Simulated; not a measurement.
# The substitutional impurity I_C in SiC (P6_3mc) at charge −1, part 2 of 2

How does the lattice of SiC (P6_3mc) respond to I_C at charge −1, and which states lie at the filling edge? The model is a cell of 108 host atoms with 1 C taken out and 1 I put in.

Plane-wave PAW DFT, r2SCAN; relaxation and single points of a defect supercell at fixed charge in a uniform background.

So far: Set-up; Relaxation, r2SCAN.

**2. Relaxation, r2SCAN (continued)**

Level of this step: plane-wave PAW DFT, r2SCAN; relaxation of all atoms of a defect supercell at fixed charge in a uniform background; PAW set soft_1.

Step by step:

```tsv
step	energy less that of the first step (eV)	largest force component (eV/Å)
1	0.0000	28.3412
2	-11.9819	11.1306
3	-19.5252	4.9284
4	-21.8654	1.2501
5	-22.1652	0.5800
6	-22.2978	0.5710
7	-22.3886	0.2921
8	-22.4026	0.2109
9	-22.4122	0.1795
10	-22.4220	0.2317
11	-22.3810	0.6399
12	-22.4430	0.2160
13	-22.4587	0.1231
14	-22.4627	0.0736
15	-22.4639	0.0233
16	-22.4634	0.0380
17	-22.4641	0.0062
```

Relaxation steps 11, 16 were tried and not accepted.

The atoms that moved most (Å, from the sites as typed, ahead of the random displacement, the mean shift of all atoms taken out):

```tsv
atom	dx	dy	dz	length
Si89	0.625	-0.356	-0.249	0.762
Si51	-0.010	0.006	0.744	0.744
Si53	-0.381	-0.191	-0.147	0.451
Si101	-0.024	0.419	-0.144	0.444
Si17	-0.109	-0.066	-0.041	0.134
Si77	0.003	0.118	-0.039	0.124
I59	0.053	-0.034	0.071	0.095
C23	-0.089	-0.008	-0.016	0.091
```

The largest force component ends at 0.0062 eV/Å, within the tolerance of 0.02 eV/Å. The energy fell by 22.46 eV, counted from the randomly displaced start.

Neighbours of I59 at the end:

```tsv
atom	distance (Å)
Si101	2.387
Si53	2.389
Si51	2.562
Si89	2.613
C95	3.044
C47	3.044
C45	3.086
C93	3.092
C11	3.113
C107	3.119
C57	3.130
```

Among the atoms that came to bonding distance: Si51–Si37 2.54 Å (from 3.08); Si51–Si49 2.50 Å (from 3.08); Si51–Si85 2.55 Å (from 3.08).

**3. Levels and charges at this geometry**

Defect states can disperse in a cell of this size, so the energy is taken again at a 2×2×2 shifted mesh, on the relaxed structure. This run also reports how far each state near the gap is spread.

The sampling is now a 2×2×2 shifted mesh.

Contents of qm1.point/input.yaml:

```yaml
crystal:
  checkpoint: "../qm1.relax.run"
  host: checkpoint
total_charge: -1
basis:
  ecutwfc: 500
  xc_grid: 2
hamiltonian:
  xc: r2scan
  pseudopotentials: { kind: paw, paw: { folder: soft_1 } }
kpoints:
  mp_grid: { grid: [2, 2, 2], shift: [0.5, 0.5, 0.5] }
scf:
  occupations: { method: fermi_dirac, width: 0.01 }
  max_iter: 60
output:
  forces: true
  eigenvalues: true
  charged_corrections:
    epsilon: [7.09, 7.09, 7.35]
    static_epsilon: [10.43, 10.43, 10.95]
    defect_position: [0.555556, 0.444444, 0.541528]
  eigenstates: { localisation: true }
  populations: true
  band_densities: [{ bands: [v1, v1] }, { bands: [c1, c1] }]
  write_density: true
  write_potential: true
  volumetric_format: npy
  elf: true
checkpoint:
  read: "../qm1.relax.run"
  write: "../qm1.point.run"
  compress: false
  write_wavefunctions: false
  write_every: 100000
```

Started as:

```bash
$ dft run input.yaml --threads 4 --pin off --max-ram 15073MiB --backend cpu --events-out ev --progress --plain --runs-dir out
```

Numbers of over 12 decimals in the logs are rounded to 6 here.

What it wrote:

```text
[...]
crystal.checkpoint: the structure is that of <dir>, a `relax` run, at its step 17: its result, under r2scan at a charge of -1 e; 108 atoms read, 0 with a starting moment; crystal.structure_sha256 for this input is
[...]
Crystal: 108 atoms, lattice volume = 1116.095 Å³
Basis set: ecut = 500 eV, 28399 PW (Γ), exchange–correlation on 144×144×240 points (8 copies of the dense FFT grid, shifted against one another)
Bands: 331, of which v1, the nominal top of the filled ones, is band 223 counted from 1 (222 counted from 0)
Symmetry: 1 space group operations
[...]
k-points: 4 of 8 (time reversal used)
[...]
Stability of the state it starts from, as read at its close in the unpolarized treatment: not read negative (Ritz values of 1 − χ₀K, real part plus size of imaginary part, from 1.1 to 3.0, by its mixing steps under no symmetry)
[...]
SCF iter   8: F=-55384.925295 eV  HF=-55384.925295 eV  |F-HF|=1.00e-9  |Δ(HF+E_count)|=   8.52e-9  Δρ=6.47e-7  dr2=5.56e-9  dr2_τ=4.75e-10  ethr=2.24e-11  ⟨swp⟩=16.0  Hψ=11094  notcnv=0
SCF 1 converged in 8 iterations: F = -55384.925295 eV  dr2 = 5.56e-9
[...]
SCF converged after 8 iterations
Free energy (F): -55384.925295 eV
[...]
Internal energy: -55384.925175 eV  (E = F + TS)
E sigma→0 (E₀):  -55384.925235 eV
Entropy (-TS):   -0.000120 eV (-0.001 meV/atom)
Fermi energy:    12.167504 eV
[...]
--- Forces (eV/Å), atoms counted from 1 ---
  atom   1  Si     0.03105769     0.02948598     0.09500342
  atom   2  Si    -0.00579909    -0.01653350     0.04980131
  [... 8 atoms left out ...]
  atom  11  C     -0.16445102     0.06171169    -0.11767718
  [... 35 atoms left out ...]
  atom  47  C      0.05998558    -0.05089802    -0.10599062
  [... 2 atoms left out ...]
  atom  50  Si    -0.00331088     0.04557357    -0.00640001
  atom  51  Si     0.04656570    -0.00052920     0.43491704
  [... 1 atom left out ...]
  atom  53  Si     0.09388515     0.07338957     0.03933312
  [... 5 atoms left out ...]
  atom  59  I      0.16803128    -0.09655868     0.01416569
  [... 29 atoms left out ...]
  atom  89  Si     0.00330430    -0.09502718     0.01121007
  [... 5 atoms left out ...]
  atom  95  C      0.11917007    -0.02083869    -0.19547328
  [... 5 atoms left out ...]
  atom 101  Si    -0.01580708    -0.10183912     0.01615240
  [... 5 atoms left out ...]
  atom 107  C     -0.15054227     0.10344038    -0.11573749
  [... 1 atom left out ...]
  max |Σ_I F_I| component: 2.85e-2 eV/Å
[...]
F Makov-Payne    = n/a  (the rows are of the electrons' constant alone; dft place-levels tells what screens the charge)
[...]
--- Band table (eV) ---
[...]
[... further k-points left out ...]
--- Löwdin populations: 108 sites ---
  site symbol       q [e]
     0     Si      2.9375
     1     Si      2.9416
  [... 8 atoms left out ...]
    10      C      4.9882
  [... 35 atoms left out ...]
    46      C      5.0073
  [... 2 atoms left out ...]
    49     Si      2.9723
    50     Si      3.2866
  [... 1 atom left out ...]
    52     Si      3.1017
  [... 5 atoms left out ...]
    58      I     16.3824
  [... 29 atoms left out ...]
    88     Si      3.3357
  [... 5 atoms left out ...]
    94      C      5.0084
  [... 5 atoms left out ...]
   100     Si      3.1021
  [... 5 atoms left out ...]
   106      C      4.9884
  [... 1 atom left out ...]
  spilling = 0.010969 (of n_electrons = 446.000000)
--- Band densities, each state counted as filled ---
  window                                       electrons  max residual (eV)  cut levels
  bands: [v1, v1]                               2.000000             2.1e-9           0
  bands: [c1, c1]                               2.000000             4.8e-4           0
```

Run time: 91 s. Hardware: 4 threads of Intel Xeon 6975P-C (Granite Rapids), shared host; peak memory 8.3 GiB; 5.5 min of CPU time.

In the SCF lines HF is the Harris–Foulkes energy and dr2 the Hartree energy of the density residual, in eV; the loop may stop once dr2 is under the threshold and the program's other checks hold. Hψ counts applications of the Hamiltonian.

Under r2SCAN at a 2×2×2 shifted mesh the largest force component on this structure is 0.43 eV/Å, so it isn't at rest in these settings.

States next to the filling edge at the first k-point, on the run's own zero (eigenstates.tsv). The participation number counts the atoms that a state is spread over, of 108; bands count from 0.

```tsv
spin	band	energy (eV)	occupation	participation	largest share on	share
both	217	9.214	2.00	65.6	C67	0.04
both	218	9.259	2.00	55.9	C93	0.06
both	219	9.380	2.00	63.6	I59	0.04
both	220	9.519	2.00	38.2	I59	0.08
both	221	11.491	2.00	23.4	Si89	0.15
both	222	12.044	2.00	37.2	Si51	0.10
both	223	12.525	0.00	66.4	Si88	0.03
both	224	12.592	0.00	68.7	Si76	0.03
both	225	12.865	0.00	51.0	Si101	0.06
both	226	12.992	0.00	88.0	Si53	0.02
both	227	13.218	0.00	72.4	Si53	0.05
```

Under r2SCAN at the first k-point of a 2×2×2 shifted mesh, the highest filled state is spread over 37 of 108 atoms, and the lowest empty one, 0.48 eV above it, is spread over 66 of 108 atoms.

Valence electrons by atom (Löwdin), nearest atoms first, with the excess over far atoms of the same element, which can also hold differences between inequivalent host sites (the log counts sites from 0):

```tsv
atom	distance from the centre (Å)	electrons	excess
I59	0.10	16.382	-
Si101	2.33	3.102	0.156
Si53	2.34	3.102	0.156
Si51	2.64	3.287	0.341
Si89	2.65	3.336	0.390
C95	3.10	5.008	0.021
C47	3.10	5.007	0.020
C107	3.11	4.988	0.001
```

Smooth density of the highest filled band in the ac plane at fractional y = 0.444, through the centre, with atoms of Si and C and I within 0.45 Å of it.

Ten steps, logarithmic in the rise over the least value, from '0' (0.00 Å⁻³) to '9' (0.17 Å⁻³), each cell a mean:
```
00000000000011111000000000
00000000001221111110000000
00000000133211100133100000
00000001232245654223321000
00000011211578987621221111
00000011211479998520111111
00000001222234554211001111
00111000013334344321000000
11111000000112233210000111
00001111111344310000001210
10013333112454421000013432
31023322110111232100135654
22101100111112332101122222
22100000001112221001110001
11001100000000111001111111
00122100001121011100000001
01122000011221011110000000
00000000001100000000000000
00000111000001100000000110
00000000000011000000000000
00000000000000000000000000
00000000000000000000000000
00000000000000000000000000
00000000000000000000000000
```
Columns run along a (9.2 Å), rows up along c (15.1 Å). Atoms in or near the plane, at fractional coordinates: Si at (0.22, 0.33), Si at (0.22, 0.67), C at (0.22, 0.21), C at (0.21, 0.54), Si at (0.55, 0.33), Si at (0.55, 0.72), C at (0.56, 0.21), I at (0.56, 0.55), Si at (0.89, 0.33), Si at (0.89, 0.67), C at (0.89, 0.21), C at (0.89, 0.55).

Smooth density of the lowest empty band in the ac plane at fractional y = 0.444, through the centre, with atoms of Si and C and I within 0.45 Å of it.

Ten steps, logarithmic in the rise over the least value, from '0' (0.01 × 1e-2 Å⁻³) to '9' (1.10 × 1e-2 Å⁻³), each cell a mean:
```
64678888864566666646888888
53456666541234444434566666
21122222233211221123332222
34432101233344443345542112
33333222222467776434443322
00011222100368886410122221
12210121122123443221001210
00100001112234544321121000
21134433321134554322344443
21124432111345433221234543
21002454322455443211135643
32113565432343111112356764
22122233332134443112333322
31346676542356765423567765
42367887632578887532578876
55556665445787767655666655
77776445556787557777775457
77777555556677556777766556
56667788535667777666578865
87656899788866898877679988
89864567899974467898765568
77752025688762135677641246
66544555555554455654445555
64678888865677677655788877
```
Columns run along a (9.2 Å), rows up along c (15.1 Å). Atoms in or near the plane, at fractional coordinates: Si at (0.22, 0.33), Si at (0.22, 0.67), C at (0.22, 0.21), C at (0.21, 0.54), Si at (0.55, 0.33), Si at (0.55, 0.72), C at (0.56, 0.21), I at (0.56, 0.55), Si at (0.89, 0.33), Si at (0.89, 0.67), C at (0.89, 0.21), C at (0.89, 0.55).

Electrostatic potential energy in the ac plane at fractional y = 0.444, through the centre, with atoms of Si and C and I within 0.45 Å of it. With pseudopotentials it is smooth inside the atoms' cores, unlike the true potential.

Ten even steps from '0' (-29 eV) to '9' (13 eV), each cell a mean:
```
87789999887899999877899999
99999999999999999999999999
98899999988899999988999999
76789999876789999876899999
87789999887889999877899999
99999999999975347899999999
99987557899841632799975458
89861431699963225899822524
89972222799998778999842225
99997568999963224799986568
99983005999722760389960017
87884126888841221589973247
87899999888887668999999998
99999999999999999999999999
99987557899986457999986568
88862332689841422789832424
89962322699852224899832314
99997567999987568999986578
99984003899972006899961017
77785115876774126877862137
87789999877889999877899999
99999999999999999999999999
88899999988899999988999999
76789999876789999877899998
```
Columns run along a (9.2 Å; values clipped at the 3rd and 97th percentile), rows up along c (15.1 Å). Atoms in or near the plane, at fractional coordinates: Si at (0.22, 0.33), Si at (0.22, 0.67), C at (0.22, 0.21), C at (0.21, 0.54), Si at (0.55, 0.33), Si at (0.55, 0.72), C at (0.56, 0.21), I at (0.56, 0.55), Si at (0.89, 0.33), Si at (0.89, 0.67), C at (0.89, 0.21), C at (0.89, 0.55).

From the caveats of place-levels on the r2SCAN run of this state at a 2×2×2 shifted mesh, each cut to its opening words:

- charge −1: it parts from the run at its places by a charge that spreads by about 1.7 Å along one vector (1.4 Å or more is wide), by the spins about the atoms, where the [...]
- charge −1: a band-filling correction moves a carrier to the host's band edge, which changes its energy by -0.014 eV
- charge −1: its alignment with the host at atomic sites is doubtful: the mean over the far sites moves by -0.0690 eV from their farther parts to their nearer, more than [...]
- charge −1: the host's ions (past the first shell or, of a walk that freed a part, those that it held) aren't shown at rest: they stand up to 0.132 Å off their sites, 3.37 [...]
- charge −1: its sublattices stand up to 0.0389 Å off the host's, which by the two runs' forces adds about +0.02 eV to its energy against the host's, and moves the band [...]

**4. What came out**

- charge: −1
- total moment: none, the run has no spin polarisation
- energy gained in the first finished relaxation of this state as set up: 22.46 eV, from the randomly displaced start
- largest displacement from the ideal sites: 0.76 Å
- neighbours of I59: Si 2.39, Si 2.39, Si 2.56, Si 2.61, C 3.04, C 3.04, C 3.09, C 3.09 Å
- move of I59 off its site: 0.09 Å
- highest filled state at the first k-point: spread over 37 of 108 atoms
- lowest empty state at the first k-point: 0.48 eV above it, spread over 66 of 108 atoms

What this shows: At charge −1 the cell relaxes by 22.46 eV from its start (a figure that depends in part on that start) in its first finished relaxation; after the last one (r2SCAN) atoms stand up to 0.76 Å from the ideal sites; at the first k-point the highest filled state is spread over 37 of 108 atoms and the lowest empty one lies 0.48 eV above it. place-levels (r2SCAN) holds charge −1 at 0 μB (lowest) and 2 μB (0.12 eV over the lowest), and puts (0/−1) at 2.56 eV (with band filling) above the valence top, with a gap of 2.37 eV. The energy fell by 22.464 eV from the randomly displaced start; against the sites as typed, Si89 ends farthest off, by 0.76 Å, once the mean shift is taken out. Against a neutral run at the same places, place-levels reads the difference in charge as wide (1.74 Å where it is widest against the cell, wide from 1.39 Å); the carrier so read can be that of either run. Under r2SCAN at a 2×2×2 shifted mesh, the place-levels run that reads this state adds a band-filling term of -0.01 eV, which it does where it finds carriers beyond a band edge of the host. Keep in mind: r2SCAN makes the gap too small and tends to spread out bound carriers; spin–orbit coupling, which can matter with heavy atoms, is left out; force components of up to 0.43 eV/Å remain in a run at the final settings.

[Logs are printed without paths, hosts, clocks, repeated set-up lines and the standing remarks that a program may print on its own settings, such as how far it seeks lower states.]

[Hosts, paths, dates, database ids (printed as entryN), source tags and the programs' standing remarks are cut or masked in the printed files.]

[A defect's name tells the site on which it was built; relaxed atoms can leave that site.]

[For some hosts the program warned that the k-mesh of the response run may be too coarse for force constants and the static dielectric constant; such warnings are not shown here.]
